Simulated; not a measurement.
# Charge state −3 of V_Al-Bi_N in AlN (F-43m)

Aim: the structure, spin and electronic states of V_Al-Bi_N in AlN (F-43m) with charge −3. The model is a cell of 54 host atoms with 1 site emptied and Bi put on another atom's site.

Main program and level: unnamed code; plane-wave PAW DFT, r2SCAN; relaxation and single points of a defect supercell at fixed charge in a uniform background.

## Step 1: Set-up

The cell holds 53 atoms: 26 Al, 26 N and 1 Bi. Its edges and angles: a = 9.269 Å, b = 9.269 Å, c = 9.269 Å, α = 60.0°, β = 60.0°, γ = 60.0°. It derives from AlN (space group F-43m). Nearest the centre at fractional (0.375, 0.542, 0.708): Bi30 at 0.95 Å, Al29 at 2.38 Å, N34 at 2.38 Å, Al46 at 2.38 Å, Al25 at 2.38 Å, N18 at 2.38 Å, N35 at 2.38 Å, N28 at 3.23 Å. The cell carries charge −3.

As a file:

```xyz
53
Lattice="0.0000 6.5542 6.5542 6.5542 0.0000 6.5542 6.5542 6.5542 0.0000" Properties=species:S:1:pos:R:3 pbc="T T T"
Al    0.0000    0.0000    0.0000
N     1.0924    1.0924    1.0924
Al    2.1847    2.1847    0.0000
N     3.2771    3.2771    1.0924
Al    4.3695    4.3695    0.0000
N     5.4618    5.4618    1.0924
Al    2.1847    0.0000    2.1847
N     3.2771    1.0924    3.2771
Al    4.3695    2.1847    2.1847
N     5.4618    3.2771    3.2771
Al    6.5542    4.3695    2.1847
N     7.6466    5.4618    3.2771
Al    4.3695    0.0000    4.3695
N     5.4618    1.0924    5.4618
Al    6.5542    2.1847    4.3695
N     7.6466    3.2771    5.4618
Al    8.7389    4.3695    4.3695
N     9.8313    5.4618    5.4618
Al    0.0000    2.1847    2.1847
N     1.0924    3.2771    3.2771
Al    2.1847    4.3695    2.1847
N     3.2771    5.4618    3.2771
Al    4.3695    6.5542    2.1847
N     5.4618    7.6466    3.2771
Al    2.1847    2.1847    4.3695
N     3.2771    3.2771    5.4618
Al    4.3695    4.3695    4.3695
N     5.4618    5.4618    5.4618
Al    6.5542    6.5542    4.3695
Bi    7.6466    7.6466    5.4618
Al    4.3695    2.1847    6.5542
N     5.4618    3.2771    7.6466
Al    6.5542    4.3695    6.5542
N     7.6466    5.4618    7.6466
N     9.8313    7.6466    7.6466
Al    0.0000    4.3695    4.3695
N     1.0924    5.4618    5.4618
Al    2.1847    6.5542    4.3695
N     3.2771    7.6466    5.4618
Al    4.3695    8.7389    4.3695
N     5.4618    9.8313    5.4618
Al    2.1847    4.3695    6.5542
N     3.2771    5.4618    7.6466
Al    4.3695    6.5542    6.5542
N     5.4618    7.6466    7.6466
Al    6.5542    8.7389    6.5542
N     7.6466    9.8313    7.6466
Al    4.3695    4.3695    8.7389
N     5.4618    5.4618    9.8313
Al    6.5542    6.5542    8.7389
N     7.6466    7.6466    9.8313
Al    8.7389    8.7389    8.7389
N     9.8313    9.8313    9.8313
```

The host's dielectric constants go in as inputs: 4.64 for the electrons alone, 8.51 with the ions, computed on the host (DFPT, PBEsol, on the r2SCAN cell), and a cell off the functional's own equilibrium shifts the ionic part.

The cell's shortest repeat is 9.3 Å.

The run is spin-polarised, with the moment locked to 2 μB.

## Step 2: Geometry, r2SCAN

Random displacements of about 0.05 Å break the site symmetry at the start, so that the relaxation can reach a distorted minimum if there is one. Forces are taken at one point at (¼, ¼, ¼). The cell holds 3 electrons more than the neutral one, with a uniform background that keeps it neutral on the whole. The moment is locked at 2 μB to get this spin state; other moments, where tried, are runs of their own.

qm3_M2.relax/input.yaml

```yaml
crystal:
  lattice:
    - [0.0, 2.18472995, 2.18472995]
    - [2.18472995, 0.0, 2.18472995]
    - [2.18472995, 2.18472995, 0.0]
  atoms:
    - { symbol: Al, position: [0.0, 0.0, 0.0] }
    - { symbol: "N", position: [0.25, 0.25, 0.25] }
  supercell: [3, 3, 3]
  defects: [{ vacancy: 34 }, { substitution: { at: 29, symbol: Bi } }]
total_charge: -3
basis:
  ecutwfc: 500
  xc_grid: 2
hamiltonian:
  xc: r2scan
  pseudopotentials: { kind: paw, paw: { folder: soft_1 } }
kpoints:
  mp_grid: { grid: [1, 1, 1], shift: [0.25, 0.25, 0.25] }
magnetization:
  spin_polarized: true
  initial_magnetization: 2
  spin_locking: { lock_magnetization: hard }
scf:
  occupations: { method: fixed }
  max_iter: 80
output:
  forces: true
  charged_corrections:
    epsilon: 4.64
    static_epsilon: 8.51
    defect_position: [0.375, 0.541667, 0.708333]
relax:
  f_tol: 0.02
  max_steps: 80
  random_displacement: { amplitude: 0.05, seed: 6370 }
checkpoint:
  write: "../qm3_M2.relax.run"
  compress: false
  write_wavefunctions: true
  write_every: 100000
```

Started as:

```bash
> dft run input.yaml --threads 4 --pin off --max-ram 7536MiB --backend cpu --events-out ev --progress --plain --runs-dir out
```

Numbers of over 12 decimals in the logs are rounded to 6 here.

What it wrote:

```text
[... repeated set-up lines and file paths are left out, and long positions are rounded to six places ...]
Warning: This run holds its total moment fixed (magnetization.spin_locking.lock_magnetization: hard) and mixes its density by anderson or broyden (scf.mixing.algorithm, typed or taken by auto). [...]
Engine: dft, aarch64-unknown-linux-gnu
Pseudopotentials: kind: paw
Pseudopotential: Al, paw, valence charge 3, recommended cutoff 500 eV (meta_gga), soft_1/Al.paw
Pseudopotential: N, paw, valence charge 5, recommended cutoff 500 eV (meta_gga), soft_1/N.paw
Pseudopotential: Bi, paw, valence charge 15, recommended cutoff 500 eV (meta_gga), soft_1/Bi.paw
Functional definition: r2SCAN
  parameter k0 = 0.174
  parameter k1 = 0.065
  parameter a1 = 4.9479
  exchange = r2scan_x(k0 = k0, k1 = k1, a1 = a1)
  correlation = r2scan_c
Crystal: 53 atoms, lattice volume = 563.102 Å³
Basis set: ecut = 500 eV, 14331 PW (Γ), exchange–correlation on 144×144×144 points (8 copies of the dense FFT grid, shifted against one another)
Bands: 167, of which v1, the nominal top of the filled ones, is band 113 counted from 1 (112 counted from 0)
Symmetry: 1 space group operations
k-points: 1
Non-local potential: Al, projectors of the file, l = 0: 2, l = 1: 2, l = 2: 1
Non-local potential: N, projectors of the file, l = 0: 2, l = 1: 2, l = 2: 1
Non-local potential: Bi, projectors of the file, l = 0: 2, l = 1: 2, l = 2: 2, l = 3: 1
PAW form: soft (Blöchl's): semilocal exchange-correlation on the pseudo side does not see the compensation charge
PAW frozen core: Al, regenerated for the run's functional (the file was generated under x = pbe(κ = 0.804, μ = 0.219515), c = pbe(β = 0.066725))
PAW frozen core: N, regenerated for the run's functional (the file was generated under x = pbe(κ = 0.804, μ = 0.219515), c = pbe(β = 0.066725))
PAW frozen core: Bi, regenerated for the run's functional (the file was generated under x = pbe(κ = 0.804, μ = 0.219515), c = pbe(β = 0.066725))
PAW one-centre angular grid: Al, 302 points (default); XC on 160 Gauss nodes
PAW one-centre angular grid: N, 302 points (default); XC on 160 Gauss nodes
PAW one-centre angular grid: Bi, 590 points (default); XC on 160 Gauss nodes
Initial density: superposition of atomic densities (chi_scale 0.1, normalization cell, long waves kept (reshape's long-wave potential 0.25 eV rms))
Starting moments: Σ|m| = 2 μB on 53 of 53 sites
Initial wavefunctions: pseudopotential atomic-orbital guess
Functional: x = r2scan, c = r2scan; τ floored in thin density (d = 2e-4 eV/Å³)
SCF iter   1: F=—  HF=-36510.009748 eV  |F-HF|=—  |Δ(HF+E_count)|=         —  Δρ=5.96e-2 (↑5.91e-2 ↓5.96e-2)  dr2=9.82e1  dr2_τ=3.24e0  dr2_m=7.69e-2  M=2.000 μB ∫|m|=2.002 μB  β_m=1.20  ethr=3.10e-3  ⟨swp⟩=5.0  Hψ=1166  notcnv=0  defer=100
preconditioner: auto → Resta (q_TF=auto, 2.343 Å⁻¹)  ε∞=3.3  [insulator: Δε(μ)=0.272 eV  Ē_g=15.025 eV  n_scr=112 (ndim 8)  ℏωp=23.0 eV  f_vac=0.000  ε∞_Penn≈3.3]
spin=Collinear: Resta preconditioning applied to the charge; magnetization (m = ρ↑ − ρ↓) channel mixes plain (no charge-response kernel on spin).
SCF iter   2: F=—  HF=-36493.385003 eV  |F-HF|=—  |Δ(HF+E_count)|=    1.66e1  Δρ=3.20e-2 (↑3.19e-2 ↓3.20e-2)  dr2=2.75e1  dr2_τ=2.23e-1  dr2_m=1.00e-2  M=2.000 μB ∫|m|=2.103 μB  β_m=1.20  ethr=3.10e-3  ⟨swp⟩=3.0  Hψ=585  notcnv=0  defer=103  κ⁻¹=1.0e0(r=1)
SCF iter   3: F=—  HF=-36491.219824 eV  |F-HF|=—  |Δ(HF+E_count)|=    2.17e0  Δρ=1.72e-2 (↑1.71e-2 ↓1.72e-2)  dr2=4.43e0  dr2_τ=4.20e-2  dr2_m=4.01e-3  M=2.000 μB ∫|m|=2.252 μB  β_m=1.20  ethr=3.10e-3  ⟨swp⟩=2.5  Hψ=523  notcnv=0  defer=98  κ⁻¹=6.7e-2(r=2)
SCF iter   4: F=—  HF=-36491.618826 eV  |F-HF|=—  |Δ(HF+E_count)|=   3.99e-1  Δρ=1.08e-2 (↑1.08e-2 ↓1.08e-2)  dr2=1.41e0  dr2_τ=1.94e-2  dr2_m=1.42e-3  M=2.000 μB ∫|m|=2.228 μB  β_m=1.20  ethr=1.96e-3  ⟨swp⟩=2.0  Hψ=355  notcnv=0  defer=103  κ⁻¹=9.6e-3(r=3)
SCF iter   5: F=—  HF=-36491.756541 eV  |F-HF|=—  |Δ(HF+E_count)|=   1.38e-1  Δρ=2.43e-3 (↑2.06e-3 ↓2.43e-3)  dr2=1.13e-1  dr2_τ=1.08e-3  dr2_m=2.17e-3  M=2.000 μB ∫|m|=2.210 μB  β_m=1.20  ethr=6.23e-4  ⟨swp⟩=2.5  Hψ=441  notcnv=0  defer=102  κ⁻¹=4.2e-4(r=4)
SCF iter   6: F=—  HF=-36491.757654 eV  |F-HF|=—  |Δ(HF+E_count)|=   1.11e-3  Δρ=1.20e-3 (↑1.20e-3 ↓1.09e-3)  dr2=2.73e-2  dr2_τ=4.32e-4  dr2_m=8.05e-4  M=2.000 μB ∫|m|=2.222 μB  β_m=1.20  ethr=4.99e-5  ⟨swp⟩=2.0  Hψ=522  notcnv=0  defer=104  κ⁻¹=2.9e-4(r=5)
SCF iter   7: F=—  HF=-36491.765180 eV  |F-HF|=—  |Δ(HF+E_count)|=   7.53e-3  Δρ=7.70e-4 (↑7.16e-4 ↓7.70e-4)  dr2=1.28e-2  dr2_τ=1.06e-4  dr2_m=3.51e-4  M=2.000 μB ∫|m|=2.216 μB  β_m=1.20  ethr=1.21e-5  ⟨swp⟩=2.0  Hψ=409  notcnv=0  defer=104  κ⁻¹=1.2e-4(r=6)
SCF iter   8: F=—  HF=-36491.768323 eV  |F-HF|=—  |Δ(HF+E_count)|=   3.14e-3  Δρ=6.87e-4 (↑6.87e-4 ↓4.61e-4)  dr2=1.19e-2  dr2_τ=4.27e-5  dr2_m=2.32e-4  M=2.000 μB ∫|m|=2.212 μB  β_m=1.20  ethr=5.69e-6  ⟨swp⟩=3.0  Hψ=413  notcnv=0  defer=104  κ⁻¹=4.0e-5(r=7)
SCF iter   9: F=—  HF=-36491.769641 eV  |F-HF|=—  |Δ(HF+E_count)|=   1.32e-3  Δρ=7.25e-4 (↑7.25e-4 ↓4.31e-4)  dr2=1.39e-2  dr2_τ=3.09e-5  dr2_m=2.37e-4  M=2.000 μB ∫|m|=2.212 μB  β_m=1.20  ethr=5.25e-6  ⟨swp⟩=2.0  Hψ=242  notcnv=0  defer=104  κ⁻¹=2.3e-6(r=8)
SCF iter  10: F=—  HF=-36491.765582 eV  |F-HF|=—  |Δ(HF+E_count)|=   4.06e-3  Δρ=4.58e-4 (↑4.58e-4 ↓4.31e-4)  dr2=5.14e-3  dr2_τ=3.01e-5  dr2_m=1.87e-4  M=2.000 μB ∫|m|=2.222 μB  β_m=1.20  ethr=5.25e-6  ⟨swp⟩=3.0  Hψ=462  notcnv=0  defer=104  κ⁻¹=2.4e-6(r=8)
SCF iter  11: F=—  HF=-36491.765643 eV  |F-HF|=—  |Δ(HF+E_count)|=   6.08e-5  Δρ=2.75e-4 (↑2.75e-4 ↓2.54e-4)  dr2=1.28e-3  dr2_τ=1.25e-5  dr2_m=4.30e-5  M=2.000 μB ∫|m|=2.219 μB  β_m=1.20  ethr=2.27e-6  ⟨swp⟩=2.5  Hψ=528  notcnv=0  defer=104  κ⁻¹=2.4e-5(r=8)
SCF iter  12: F=—  HF=-36491.766142 eV  |F-HF|=—  |Δ(HF+E_count)|=   4.99e-4  Δρ=2.01e-4 (↑2.01e-4 ↓1.81e-4)  dr2=7.90e-4  dr2_τ=5.31e-6  dr2_m=1.48e-5  M=2.000 μB ∫|m|=2.213 μB  β_m=1.20  ethr=5.64e-7  ⟨swp⟩=2.0  Hψ=405  notcnv=0  defer=104  κ⁻¹=3.5e-5(r=8)
SCF iter  13: F=—  HF=-36491.766080 eV  |F-HF|=—  |Δ(HF+E_count)|=   6.22e-5  Δρ=9.36e-5 (↑9.36e-5 ↓9.01e-5)  dr2=1.21e-4  dr2_τ=1.59e-6  dr2_m=1.27e-5  M=2.000 μB ∫|m|=2.209 μB  β_m=1.20  ethr=3.50e-7  ⟨swp⟩=2.5  Hψ=460  notcnv=0  defer=104  κ⁻¹=8.4e-2(r=7)
SCF iter  14: F=—  HF=-36491.766205 eV  |F-HF|=—  |Δ(HF+E_count)|=   1.25e-4  Δρ=7.42e-5 (↑7.42e-5 ↓4.44e-5)  dr2=1.36e-4  dr2_τ=3.96e-7  dr2_m=4.54e-6  M=2.000 μB ∫|m|=2.211 μB  β_m=1.20  ethr=5.37e-8  ⟨swp⟩=2.5  Hψ=457  notcnv=0  defer=104  κ⁻¹=8.5e-2(r=7)
[...]
relax step   6: F+E_penalty+E_count = -36509.84327929 eV  Δ(F+E_penalty+E_count) = -7.905e-2 eV  max|allowed force component| = 1.609e-1 eV/Å  Δτ_max = 0.1024 Å  (8 SCF iters, dr2 threshold 5.86e-6 eV, accepted)
relax step   7: F+E_penalty+E_count = -36509.68273773 eV  Δ(F+E_penalty+E_count) = +1.605e-1 eV  max|allowed force component| = 9.940e-1 eV/Å  Δτ_max = 0.1519 Å  (10 SCF iters, dr2 threshold 1.76e-6 eV, rejected (line search))
relax step   8: F+E_penalty+E_count = -36509.85684754 eV  Δ(F+E_penalty+E_count) = -1.357e-2 eV  max|allowed force component| = 7.040e-2 eV/Å  Δτ_max = 0.0414 Å  (11 SCF iters, accepted)
relax step   9: F+E_penalty+E_count = -36509.85736854 eV  Δ(F+E_penalty+E_count) = -5.210e-4 eV  max|allowed force component| = 5.364e-2 eV/Å  Δτ_max = 0.0101 Å  (7 SCF iters, dr2 threshold 9.49e-7 eV, accepted)
relax step  10: F+E_penalty+E_count = -36509.85761627 eV  Δ(F+E_penalty+E_count) = -2.477e-4 eV  max|allowed force component| = 6.866e-3 eV/Å  Δτ_max = 0.0051 Å  (6 SCF iters, dr2 threshold 5.51e-7 eV, accepted)
iter 1 solved again at ethr=2.57e-11 eV; its pass at ethr=3.10e-3 eV (dr2=5.81e-8 eV) is discarded
SCF iter   1: F=—  HF=-36509.857616 eV  |F-HF|=—  |Δ(HF+E_count)|=         —  Δρ=1.81e-6 (↑1.81e-6 ↓1.76e-6)  dr2=5.80e-8  dr2_τ=4.38e-10  dr2_m=9.81e-10  M=2.000 μB ∫|m|=2.265 μB  β_m=1.20  ethr=2.57e-11  ⟨swp⟩=1.0  Hψ=786  notcnv=0  defer=96
SCF iter   2: F=-36509.857616 eV  HF=-36509.857616 eV  |F-HF|=8.53e-9  |Δ(HF+E_count)|=   1.04e-8  Δρ=1.27e-6 (↑1.27e-6 ↓1.24e-6)  dr2=3.01e-8  dr2_τ=1.84e-10  dr2_m=7.40e-11  M=2.000 μB ∫|m|=2.265 μB  ethr=2.57e-11  ⟨swp⟩=1.0  Hψ=743  notcnv=0
SCF 11 converged in 2 iterations: F = -36509.857616 eV  dr2 = 3.01e-8
relax step  11: F+E_penalty+E_count = -36509.85761628 eV  Δ(F+E_penalty+E_count) = -1.095e-8 eV  max|allowed force component| = 6.866e-3 eV/Å  Δτ_max = 0.0000 Å  (2 SCF iters, accepted)
NSCF: frozen V_eff on 1 k-points
the band table was solved once a step of the walk had ended and its energy, with any forces and stress, was formed, with the checks that follow a solve (1848 applications of the Hamiltonian). They found nothing against the state; [...]
iter 1 solved again at ethr=1.33e-11 eV; its pass at ethr=3.10e-3 eV (dr2=3.01e-8 eV) is discarded
SCF iter   1: F=—  HF=-36509.857616 eV  |F-HF|=—  |Δ(HF+E_count)|=         —  Δρ=1.27e-6 (↑1.27e-6 ↓1.24e-6)  dr2=3.01e-8  dr2_τ=1.84e-10  dr2_m=7.47e-11  M=2.000 μB ∫|m|=2.265 μB  β_m=1.20  ethr=1.33e-11  ⟨swp⟩=1.0  Hψ=934  notcnv=0
SCF iter   2: F=-36509.857616 eV  HF=-36509.857616 eV  |F-HF|=6.61e-9  |Δ(HF+E_count)|=   5.49e-9  Δρ=9.43e-7 (↑9.43e-7 ↓9.33e-7)  dr2=1.71e-8  dr2_τ=9.70e-11  dr2_m=6.83e-12  M=2.000 μB ∫|m|=2.265 μB  ethr=1.33e-11  ⟨swp⟩=2.5  Hψ=569  notcnv=0
SCF 12 converged in 2 iterations: F = -36509.857616 eV  dr2 = 1.71e-8
NSCF: frozen V_eff on 1 k-points
the band table was solved once a step of the walk had ended and its energy, with any forces and stress, was formed, with the checks that follow a solve (1280 applications of the Hamiltonian). They found nothing against the state; [...]
SCF converged after 2 iterations
Stability not checked: this state was not tested for a lower state beside it, because the mixer in use, unlike msr1, does not test its closes by its own steps (another_mixer; see scf.mixing.algorithm and scf.lower_state_search)
Magnetization: 2.0000 μB (114.0000 up, 112.0000 down)
Absolute magnetization: 2.2666 μB (∫|ρ↑−ρ↓|, with the PAW one-centre terms)
Spin contamination: 0.0126 ħ² per cell (⟨S²⟩ above its minimum at these occupations)
Per-site moments (μB) at R_I (Å): [(0.00162058, 0.767811), (0.00140917, 0.779802), (0.00158072, 0.770441), [... 50 left out ...]
Free energy (F): -36509.857616 eV
Harris-Foulkes:  -36509.857616 eV  (|F-HF|=6.61e-9)
Internal energy: -36509.857616 eV  (E = F + TS)
E sigma→0 (E₀):  -36509.857616 eV
Fermi energy:    10.570941 (↑ 10.570941, ↓ 10.115067) eV
--- Per-component energies (eV) ---
  E_band       = 288.675153
  E_kinetic    = 4438.286061
  E_local      = -6828.842499  (includes V_loc(G=0)·N_el)
  E_nonlocal   = 1554.717331
  E_hartree    = 2580.957854
  E_xc         = -2680.021115
  E_vxc        = -3256.203838  (∫ρ·V_xc dr)
  E_paw        = -26428.406920  (= ΣΔE_a)
  E_vpaw       = -956.297549  (= ΣTr[D̂ρ^β])
  E_aug_tail   = 0.000060  (compensation charges beyond the density's cutoff)
  E_vtau       = 175.099625  (kinetic-family band-sum trace: ∫τ·v_τ [+ j·A + Jᵃ·Aᵃ] dr)
  E_ewald      = -9145.092255
  E_core_change = -1.456134  (= ΣΔE_core)
  E_smearing   = -0.000000  (= −TS)
  E_closure    = -0.000000  (closes the sum)
  E_deformation_potential = -52.424111  (in the stress; not in F)
  Σ components = -36509.857616   (vs F -36509.857616, Δ=0.00e0)
--- Forces (eV/Å), atoms counted from 1 ---
  atom   1  Al    -0.00036287     0.00108481    -0.00073616
  atom   2  N      0.00028964    -0.00093171    -0.00046591
  [... 10 atoms left out ...]
  atom  13  Al     0.00098159    -0.00093571    -0.00078402
  [... 4 atoms left out ...]
  atom  18  N     -0.00137797     0.00228834     0.00017230
  [... 6 atoms left out ...]
  atom  25  Al    -0.00207790     0.00319327    -0.00077373
  [... 3 atoms left out ...]
  atom  29  Al    -0.00137819     0.00145473    -0.00218671
  atom  30  Bi     0.00482976    -0.00360418    -0.00604189
  atom  31  Al     0.00120346     0.00281447     0.00044960
  [... 2 atoms left out ...]
  atom  34  N      0.00015860    -0.00268691     0.00714659
  atom  35  N      0.00073099    -0.00010799     0.00135874
  [... 10 atoms left out ...]
  atom  46  Al    -0.00173086     0.00327956    -0.00083574
  [... 5 atoms left out ...]
  atom  52  Al     0.00001119     0.00126395     0.00108374
  [... 1 atom left out ...]
  max |Σ_I F_I| component: 1.50e-2 eV/Å
--- Charged-cell corrections in eV (Makov–Payne, q = -3.000 e, ε = 8.510) ---
  F (periodic)     = -36509.857616  (uncorrected; the corrections below are reported, never added to it)
  E_corr1          = +2.663250  (monopole, q²α_M/2εL)
  F Makov-Payne    = -36507.194366  (F + E_corr1; no measured alignment; for a localised charge, not one spread in a band: unchecked)
  no potential alignment in this run, which stands beside a crystal: run the host's input off dft write-host-input, and read the two finished runs by dft place-levels (neither reads a slab, a wire or a sheet, whose cell leaves a vacuum)
--- Band table (eV) ---
  k-point 0 ↑: bands = ["-12.8473", "-12.8250", "-12.8101", "-12.6969", [... 159 left out ...] "18.6173", "18.7592", "18.8621", "18.9477"]
  k-point 0 ↓: bands = ["-12.7628", "-12.7464", "-12.7016", "-12.6333", [... 159 left out ...] "18.6805", "18.8630", "18.9395", "19.0346"]
--- Relaxed structure (11 steps of the walk, 10 accepted, 0 SCFs on fresh bases) ---
  F+E_penalty+E_count = -36509.85761628 eV   max|allowed force component| = 6.866e-3 eV/Å
  atoms:
    - { symbol: Al, position: [0.003475, -0.006689, 0.000808] }
    - { symbol: N, position: [0.083841, 0.079337, 0.084868] }
    [... 10 atoms left out ...]
    - { symbol: Al, position: [0.003096, 0.663111, -0.002701] }
    [... 4 atoms left out ...]
    - { symbol: N, position: [0.051060, 0.764202, 0.758363] }
    [... 6 atoms left out ...]
    - { symbol: Al, position: [0.319547, 0.334027, 0.021725] }
    [... 3 atoms left out ...]
    - { symbol: Al, position: [0.320907, 0.333453, 0.659418] }
    - { symbol: Bi, position: [0.382427, 0.543846, 0.706860] }
    - { symbol: Al, position: [0.336919, 0.663963, -0.002504] }
    [... 2 atoms left out ...]
    - { symbol: N, position: [0.431117, 0.762919, 0.374270] }
    - { symbol: N, position: [0.431431, 0.764871, 0.762958] }
    [... 10 atoms left out ...]
    - { symbol: Al, position: [0.710465, 0.325684, 0.648565] }
    [... 5 atoms left out ...]
    - { symbol: Al, position: [0.666116, 0.665305, 0.669984] }
    [... 1 atom left out ...]
```

Elapsed: 4 min, on 4 threads of Arm Neoverse V1, shared host; peak memory 1.9 GiB.

Relaxation path:

```
step  energy less that of the first step (eV)  largest force component (eV/Å)
   1                                   0.0000                         15.7951
   2                                 -11.3431                          7.0669
   3                                 -15.5094                          3.3479
   4                                 -17.4550                          1.1239
   5                                 -17.9928                          0.2933
   6                                 -18.0719                          0.1609
   7                                 -17.9113                          0.9940
   8                                 -18.0854                          0.0704
   9                                 -18.0860                          0.0536
  10                                 -18.0862                          0.0069
  11                                 -18.0862                          0.0069
```

Relaxation step 7 was tried and not accepted.

The atoms that moved most (Å, from the sites as typed, ahead of the random displacement, the mean shift of all atoms taken out):

```
atom      dx      dy      dz  length
Bi30   0.553  -0.507   0.605   0.964
Al46  -0.166   0.168   0.233   0.332
 N35   0.185   0.181   0.190   0.321
 N34  -0.191  -0.183   0.175   0.317
 N18   0.151  -0.157  -0.122   0.250
Al25   0.150   0.052  -0.090   0.182
Al29  -0.044  -0.129  -0.085   0.161
  N8   0.054   0.034  -0.119   0.135
```

The largest force component ends at 0.0069 eV/Å, within the tolerance of 0.02 eV/Å. The energy fell by 18.09 eV, counted from the randomly displaced start.

The atoms nearest to the centre after the run:

```
atom  distance (Å)
Bi30         0.074
Al29         2.500
Al25         2.512
 N18         2.618
Al46         2.673
 N34         2.678
 N35         2.684
Al13         3.198
Al31         3.207
Al17         3.210
Al33         3.230
Al52         3.232
Al50         3.240
```

(Continued in part 2 of 2.)

[Logs are printed without paths, hosts, clocks, repeated set-up lines and the standing remarks that a program may print on its own settings, such as how far it seeks lower states.]

[Hosts, paths, dates, database ids (printed as entryN), source tags and the programs' standing remarks are cut or masked in the printed files.]

[A defect's name tells the site on which it was built; relaxed atoms can leave that site.]

[For some hosts the program warned that the k-mesh of the response run may be too coarse for force constants and the static dielectric constant; such warnings are not shown here.]
